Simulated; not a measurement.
# hypothetical Mn3Pd: which magnetic order is lowest, part 2 of 2

Wanted: the moments of hypothetical Mn3Pd and the energy of each order that was tried.

Plane-wave spin-polarised DFT; first run at PBE; each input names its own settings.

So far, largest site moment (μB): step 4 (order 1, typed as ferro +++) 3.59.

In doubt: warnings of the run leave room for a lower electronic state (steps 5, 6, 7), so energies may not be the lowest and differences between runs may mislead; couplings from runs with rigid moments are approximate, which bears on exchange couplings and what follows from them.

## 5. Order 2, typed as antiferro q=(0,0,1/2) +−−++−

Level of this step: PBE; plane-wave spin-polarised DFT, collinear, default PAW files, self-consistent single point.

Wavevectors q are in fractions of the reciprocal vectors of the first cell as typed.

Opposed moments come next; the k mesh has the same density, so that energies compare.

The cell is doubled to 8 atoms to hold this order.

The input, input.yaml:

```yaml
crystal:
  lattice:
    - [3.90279595, 0.0, 0.0]
    - [0.0, 3.90279595, 0.0]
    - [0.0, 0.0, 7.8055919]
  atoms:
    - { symbol: Mn, position: [0.5, 0.0, 0.25], spin: 3.5 }
    - { symbol: Mn, position: [0.5, 0.0, 0.75], spin: -3.5 }
    - { symbol: Mn, position: [0.0, 0.5, 0.25], spin: -3.5 }
    - { symbol: Mn, position: [0.0, 0.5, 0.75], spin: 3.5 }
    - { symbol: Mn, position: [0.5, 0.5, 0.0], spin: 3.5 }
    - { symbol: Mn, position: [0.5, 0.5, 0.5], spin: -3.5 }
    - { symbol: Pd, position: [0.0, 0.0, 0.0] }
    - { symbol: Pd, position: [0.0, 0.0, 0.5] }
magnetization:
  spin_polarized: true
kpoints:
  mp_grid: { grid: [12, 12, 6] }
hamiltonian:
  xc: pbe
scf:
  occupations: { method: fermi_dirac, width: 0.1 }
checkpoint:
  write: ground.run
  compress: false
  write_wavefunctions: false
  write_every: 100000
```

Run with:

```console
dft run input.yaml --threads 2 --pin off --max-ram 5120MiB --backend cpu --events-out ev --progress --plain --runs-dir out
```

Numbers of over 12 decimals in the logs are rounded to 6 here.

Log:

```text
[...]
Crystal: 8 atoms, lattice volume = 118.893 Å³
Basis set: ecut = 420 eV, 2355 PW (Γ)
Bands: 89, of which v1, the nominal top of the filled ones, is band 63 counted from 1 (62 counted from 0)
Symmetry: 8 space group operations
[...]
k-points: 112 of 864 (time reversal used)
[...]
Starting moments: Σ|m| = 21 μB on 6 of 8 sites
Starting magnetic order: antiferromagnet; a translation exchanges its spin sublattices: spin-degenerate at every k-point
[...]
SCF iter   1: F=—  HF=-37360.732405 eV  |F-HF|=—  |Δ(HF+E_count)|=         —  Δρ=2.34e-1 (↑2.34e-1 ↓2.34e-1)  dr2=4.12e2  dr2_m=8.59e0  M=0.000 μB ∫|m|=13.493 μB  β_m=0.30  ethr=3.10e-3  ⟨swp⟩=4.1  Hψ=30360  notcnv=0  defer=305
[...]
SCF iter  13: F=-37338.547250 eV  HF=-37338.547250 eV  |F-HF|=6.06e-8  |Δ(HF+E_count)|=   3.99e-9  Δρ=3.59e-6 (↑3.59e-6 ↓3.59e-6)  dr2=6.59e-8  dr2_m=7.39e-10  M=0.000 μB ∫|m|=22.233 μB  ethr=1.06e-11  ⟨swp⟩=1.8  Hψ=25112  notcnv=0
SCF 1 converged in 13 iterations: F = -37338.547250 eV  dr2 = 6.59e-8
[...]
WARN: an SCF from antiferromagnetic starting moments (-3.50, -3.50, -3.50, 3.50, 3.53, 3.53, 0.00, 0.00 Bohr magnetons, atom by atom) was not made, by what the run has read of turns of its moments that order reads lower: the deck asks for what bars it, or types moments that do (magnetization.spin_polarized, in the input reference, names some of the keys), or the run goes by scf.lower_state_search: light, the default, which as a rule tries one only behind a close that has lost an order of both signs, or on which an open d or half-filled 4f shell of a PAW file has lost a moment that was set nearer to Hund's than to what is left; [rest of the remark cut]
SCF converged after 13 iterations
Magnetization: 0.0000 μB (63.0000 up, 63.0000 down)
Absolute magnetization: 22.2371 μB (∫|ρ↑−ρ↓|, with the PAW one-centre terms)
[...]
Per-site moments (μB) at R_I (Å): [(3.486935, 1.138374), (-3.486935, 1.138374), (-3.486935, 1.138374), (3.486935, 1.138374), (3.522676, 1.138374), (-3.522676, 1.138374), (0.111857, 1.138374), (-0.111857, 1.138374)]
Free energy (F): -37338.547250 eV
[...]
Internal energy: -37338.272843 eV  (E = F + TS)
E sigma→0 (E₀):  -37338.410047 eV
Entropy (-TS):   -0.274407 eV (-34.301 meV/atom)
Fermi energy:    15.992885 eV
[...]
```

Run time: 2.2 min. Hardware: 2 threads of Arm Neoverse V1, shared host; peak memory 1.5 GiB; 4.4 min of CPU time.

Site moment by atom:

```csv
atom,site moment (μB)
Mn1,3.49
Mn2,-3.49
Mn3,-3.49
Mn4,3.49
Mn5,3.52
Mn6,-3.52
Pd7,0.11
Pd8,-0.11
```

The run ends antiferromagnetic, with moments up to 3.52 μB, 210 meV an atom below the first run in free energy.

## 6. Order 3, typed as antiferro q=(1/2,1/2,1/2) +−+−+−

The density is converged from the given moments; the state reached depends on that start.

The cell is doubled to 8 atoms to hold this order.

This run holds the same structure in another cell (a 3.903 → 7.806 Å, b 3.903 → 5.519 Å, c 7.806 → 5.519 Å, α 90.0 → 60.0°, β 90.0 → 45.0°, γ 90.0 → 45.0°).

input.yaml, the sections that differ from step 5:

```yaml
crystal:
  lattice:
    - [7.8055919, 0.0, 0.0]
    - [3.90279595, 3.90279595, 0.0]
    - [3.90279595, 0.0, 3.90279595]
  atoms:
    - { symbol: Mn, position: [0.0, 0.0, 0.5], spin: 3.5 }
    - { symbol: Mn, position: [0.5, 0.0, 0.5], spin: -3.5 }
    - { symbol: Mn, position: [0.5, 0.5, 0.5], spin: 3.5 }
    - { symbol: Mn, position: [0.0, 0.5, 0.5], spin: -3.5 }
    - { symbol: Mn, position: [0.0, 0.5, 0.0], spin: 3.5 }
    - { symbol: Mn, position: [0.5, 0.5, 0.0], spin: -3.5 }
    - { symbol: Pd, position: [0.0, 0.0, 0.0] }
    - { symbol: Pd, position: [0.5, 0.0, 0.0] }
kpoints:
  mp_grid: { grid: [6, 12, 12] }
# magnetization, hamiltonian, scf, checkpoint: as in step 5
```

Log:

```text
[...]
Crystal: 8 atoms, lattice volume = 118.893 Å³
Basis set: ecut = 420 eV, 2277 PW (Γ)
Bands: 89, of which v1, the nominal top of the filled ones, is band 63 counted from 1 (62 counted from 0)
Symmetry: 12 space group operations
[...]
k-points: 98 of 864
[...]
Starting moments: Σ|m| = 21 μB on 6 of 8 sites
[...]
Per-site moments (μB) at R_I (Å): [(3.443902, 1.138374), (-3.443902, 1.138374), (3.443902, 1.138374), (-3.443902, 1.138374), (3.443902, 1.138374), (-3.443902, 1.138374), (-0.037920, 1.138374), (0.037920, 1.138374)]
Free energy (F): -37337.803495 eV
[...]
Internal energy: -37337.489881 eV  (E = F + TS)
E sigma→0 (E₀):  -37337.646688 eV
Entropy (-TS):   -0.313614 eV (-39.202 meV/atom)
Fermi energy:    15.980169 eV
[...]
[key lines of the parts left out:]
SCF converged after 12 iterations
Magnetization: 0.0000 μB (63.0000 up, 63.0000 down)
```

Elapsed: 72 s, on 2 threads; peak memory 1.5 GiB; 2.4 min of CPU time.

Site moment by atom:

```csv
atom,site moment (μB)
Mn1,3.44
Mn2,-3.44
Mn3,3.44
Mn4,-3.44
Mn5,3.44
Mn6,-3.44
Pd7,-0.04
Pd8,0.04
```

The run ends antiferromagnetic, with moments up to 3.44 μB, 117 meV an atom below the first run in free energy.

## 7. Run 4 (antiferro q=(0,1/2,1/2) +−+−+−)

The density is converged from the given moments; the state reached depends on that start.

The cell is doubled to 8 atoms to hold this order.

This run holds the same structure in another cell (a 7.806 → 3.903 Å, b 5.519 → 7.806 Å, α 60.0 → 45.0°, β 45.0 → 90.0°, γ 45.0 → 90.0°).

input.yaml, the sections that differ from step 6:

```yaml
crystal:
  lattice:
    - [3.90279595, 0.0, 0.0]
    - [0.0, 7.8055919, 0.0]
    - [0.0, 3.90279595, 3.90279595]
  atoms:
    - { symbol: Mn, position: [0.5, 0.75, 0.5], spin: 3.5 }
    - { symbol: Mn, position: [0.5, 0.25, 0.5], spin: -3.5 }
    - { symbol: Mn, position: [0.0, 0.0, 0.5], spin: 3.5 }
    - { symbol: Mn, position: [0.0, 0.5, 0.5], spin: -3.5 }
    - { symbol: Mn, position: [0.5, 0.25, 0.0], spin: 3.5 }
    - { symbol: Mn, position: [0.5, 0.75, 0.0], spin: -3.5 }
    - { symbol: Pd, position: [0.0, 0.0, 0.0] }
    - { symbol: Pd, position: [0.0, 0.5, 0.0] }
kpoints:
  mp_grid: { grid: [12, 6, 12] }
# magnetization, hamiltonian, scf, checkpoint: as in step 6
```

Log:

```text
[...]
Crystal: 8 atoms, lattice volume = 118.893 Å³
Basis set: ecut = 420 eV, 2369 PW (Γ)
Bands: 89, of which v1, the nominal top of the filled ones, is band 63 counted from 1 (62 counted from 0)
Symmetry: 4 space group operations
[...]
k-points: 175 of 864 (time reversal used)
[...]
Starting moments: Σ|m| = 21 μB on 6 of 8 sites
[...]
Per-site moments (μB) at R_I (Å): [(3.448877, 1.138374), (-3.448877, 1.138374), (3.454804, 1.138374), (-3.454804, 1.138374), (3.448877, 1.138374), (-3.448877, 1.138374), (-0.029589, 1.138374), (0.029589, 1.138374)]
Free energy (F): -37338.110464 eV
[...]
Internal energy: -37337.801520 eV  (E = F + TS)
E sigma→0 (E₀):  -37337.955992 eV
Entropy (-TS):   -0.308943 eV (-38.618 meV/atom)
Fermi energy:    15.930074 eV
[...]
[key lines of the parts left out:]
SCF converged after 13 iterations
Magnetization: 0.0000 μB (63.0000 up, 63.0000 down)
```

Elapsed: 3.6 min, on 2 threads; peak memory 2.2 GiB.

The run ends antiferromagnetic, with moments up to 3.45 μB, 156 meV an atom below the first run in free energy.

## 8. The states side by side

Lowest of the starts tried; no proof of the ground state. Ranking, by row:

```
                     typed order        final state  order kept  energy over the lowest (meV an atom)  energy (meV a magnetic atom)  largest moment (μB)  net moment (μB a cell)  atoms
    antiferro q=(0,0,1/2) +--++-  antiferromagnetic         yes                                     0                             0                3.523                       0      8
  antiferro q=(0,1/2,1/2) +-+-+-  antiferromagnetic         yes                                  54.6                          72.8                3.455                       0      8
antiferro q=(1/2,1/2,1/2) +-+-+-  antiferromagnetic         yes                                 92.97                           124                3.444                       0      8
                       ferro +++      ferromagnetic         yes                                 210.4                         280.5                3.588                   11.37      4
```

## 9. Against a Heisenberg model

Couplings from a run on the lowest state (rigid moments), for some of the shells:

```
 pair  distance (Å)  mean J (meV)  range within the shell (meV)
Mn–Mn          2.76         -20.8                           2.3
Mn–Mn          3.90          6.81                           5.0
Mn–Mn          4.78         -1.16                           2.7
Mn–Mn          5.52         -1.61                           6.9
Mn–Mn          6.17        -0.630                           2.2
```

With E = −Σ J e·e over ordered pairs, summed pair by pair out to 6.76 Å, the orders cost (meV a magnetic atom):

| typed order | self-consistent | from the couplings |
| --- | --- | --- |
| antiferro q=(0,0,1/2) +--++- | 0.0 | 0.0 |
| antiferro q=(0,1/2,1/2) +-+-+- | 72.8 | 82.9 |
| antiferro q=(1/2,1/2,1/2) +-+-+- | 124.0 | 125.8 |
| ferro +++ | 280.5 | 235.1 |

## 10. Results

| Item | Value |
| --- | --- |
| lowest state found | antiferromagnetic (typed antiferro q=(0,0,1/2) +−−++−) |
| largest site moment in that state | 3.52 μB |
| net moment a cell in that state | 0 μB |
| next state | antiferromagnetic, 72.8 meV a magnetic atom higher |

In words: Of the runs that finished, the antiferromagnetic state from the start «antiferro q=(0,0,1/2) +−−++−» lies lowest, with moments up to 3.52 μB, 73 meV a magnetic atom below the next, another antiferromagnetic state. The moments on Mn change by no more than 5 % between the orders, so they keep their size. A coupling run on the lowest state with moments reads a negative rotation (-503 meV a cell at q = (0.00, 0.00, 0.00) of its cell, a point of a coarse mesh), so another order, collinear or not, may lie lower; for orders in the ranking the self-consistent energies outweigh this reading. The couplings rank the orders as the self-consistent runs do; the largest miss is 45.4 meV, on an order at 281 meV. Over both relaxations the volume changed by +3.6 %. The shortest Mn–Mn distance went from 2.73 to 2.76 Å.

What this leaves open: Only free energies at a smearing of 0.1 eV are compared; with states at the Fermi level the differences shift at zero width. Only the starts of this study were tried; further patterns, canted and longer-period orders are not in the ranking. The compound is invented; its stability against other structures was not tested.

[Logs and program files are shortened in this print: banners, set-up blocks, solver, clock and traceback lines can be left out without a mark of their own.]

[Logs are printed without paths, hosts, clocks, repeated set-up lines and the standing remarks that a program may print on its own settings, such as how far it seeks lower states.]

[Hosts, paths, dates, database ids (printed as entryN), source tags and the programs' standing remarks are cut or masked in the printed files.]

[Where a cell is said to come from a database of computed structures, the database is the Materials Project.]
